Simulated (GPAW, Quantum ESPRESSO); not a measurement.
Consider Cu2S (Fm-3m).

```xyz
3
Lattice="0.0000 2.7765 2.7765 2.7765 0.0000 2.7765 2.7765 2.7765 0.0000" Properties=species:S:1:pos:R:3 pbc="T T T"
Cu    1.3882    1.3882    1.3882
Cu    4.1647    4.1647    4.1647
S     0.0000    0.0000    0.0000
```

Absorber: atom 1, with 4 S at 2.40 Å (tetrahedral, site symmetry -43m). Method: Quantum ESPRESSO XSpectra, LDA, excited-electron core hole (neutral cell), 12-atom cell with 5.6 Å between holes, 4×4×4 k points, dipole transitions, Lorentzian half width 0.78 eV up to 4 eV, rising linearly to 1.75 eV at 25 eV (not a setting of the program: the run's 0.4 eV curve was folded afterwards with a further Lorentzian).

Q: Where do the maxima of the Cu K edge fall?

Main maxima up to 30 eV above the zero (height): 3.2 eV (1.10), 7.0 eV (0.99), 12.6 eV (1.30), 20.7 eV (1.08) and 25.0 eV (1.14). A K edge sees empty p states on the absorber. The total-energy difference is 8996.28 eV. One term is added: -29.79 eV, since the hole is spin-paired here and a spin-polarised one costs that much less in the free atom (computed apart). The photon energy is then 8966.49 eV. The tabulated edge of the element is 8979 eV. The functional leaves an error in such absolute values: in the free atom LDA prices this hole 18.3 eV below PBE (computed apart), and PBE is itself good to a few eV.

The Cu K spectrum (energy from the energy zero of the input (xe0, at the border of filled and empty states); intensity scaled to a mean of 1 over the first 20 eV; folded afterwards to Lorentzian half width 0.78 eV up to 4 eV, rising linearly to 1.75 eV at 25 eV; the points at xe0, where the cut of filled states can leave a spike, are interpolated):

| E (eV) | intensity |
| --- | --- |
| -2.0 | 0.10 |
| -1.0 | 0.15 |
| 0.0 | 0.28 |
| 1.0 | 0.51 |
| 2.0 | 0.68 |
| 3.0 | 1.07 |
| 4.0 | 0.94 |
| 5.0 | 0.83 |
| 6.0 | 0.89 |
| 7.0 | 0.99 |
| 8.0 | 0.97 |
| 9.0 | 1.08 |
| 10.0 | 1.20 |
| 11.0 | 1.26 |
| 12.0 | 1.29 |
| 13.0 | 1.30 |
| 14.0 | 1.26 |
| 15.0 | 1.20 |
| 16.0 | 1.06 |
| 17.0 | 0.96 |
| 18.0 | 0.92 |
| 19.0 | 0.95 |
| 20.0 | 1.05 |
| 21.0 | 1.07 |
| 22.0 | 1.04 |
| 23.0 | 1.06 |
| 24.0 | 1.10 |
| 25.0 | 1.14 |
| 26.0 | 1.09 |
| 27.0 | 1.04 |
| 28.0 | 1.00 |
| 29.0 | 0.95 |
| 30.0 | 0.95 |
| 31.0 | 0.95 |
| 32.0 | 0.91 |

The unit cell's mesh shows no gap over 0.35 eV. That is right for a metallic compound; for a small-gap or correlated insulator it would be the fault of the functional or of the assumed magnetic order, and the hole would be screened too well. The holes are only 5.6 Å apart, so the shape is probably not converged with cell size; no larger cell was run here. The structure is a computed Materials Project entry and may be a hypothetical form.

What the underlying runs cost (LDA, Cu2S, cutoff 61 Ry), all on 4 MPI ranks of Arm Neoverse V1, shared host:

| program | run | atoms | k-mesh | core hole | wall time |
| --- | --- | --- | --- | --- | --- |
| Quantum ESPRESSO's pw.x | SCF | 3 | 8×8×8 | – | 8.5 s |
| Quantum ESPRESSO's pw.x | SCF | 12 | 5×5×5 | XCH | 71 s |
| Quantum ESPRESSO's xspectra.x | absorption spectrum | 12 | 4×4×4 | XCH | 90 s |

Each time is that of one step. Some steps read the files of earlier runs, which need not all be listed here.

[Banner, clock and machine lines of the logs are left out without a mark of their own.]

[Logs are printed without paths, hosts, clocks, repeated set-up lines and the standing remarks that a program may print on its own settings, such as how far it seeks lower states.]

[Hosts, paths, dates, database ids (printed as entryN), source tags and the programs' standing remarks are cut or masked in the printed files.]

[Lists of maxima count a maximum above −3 eV only where it reaches 4 % of the highest in the window and stands out from its surroundings by 2 % of it (1.5 % where it reaches 55 %); shoulders and weaker maxima are passed over, and of the rest the first, up to two pre-edge ones and the few strongest are named.]

[This study's Quantum ESPRESSO runs used version 7.5.]
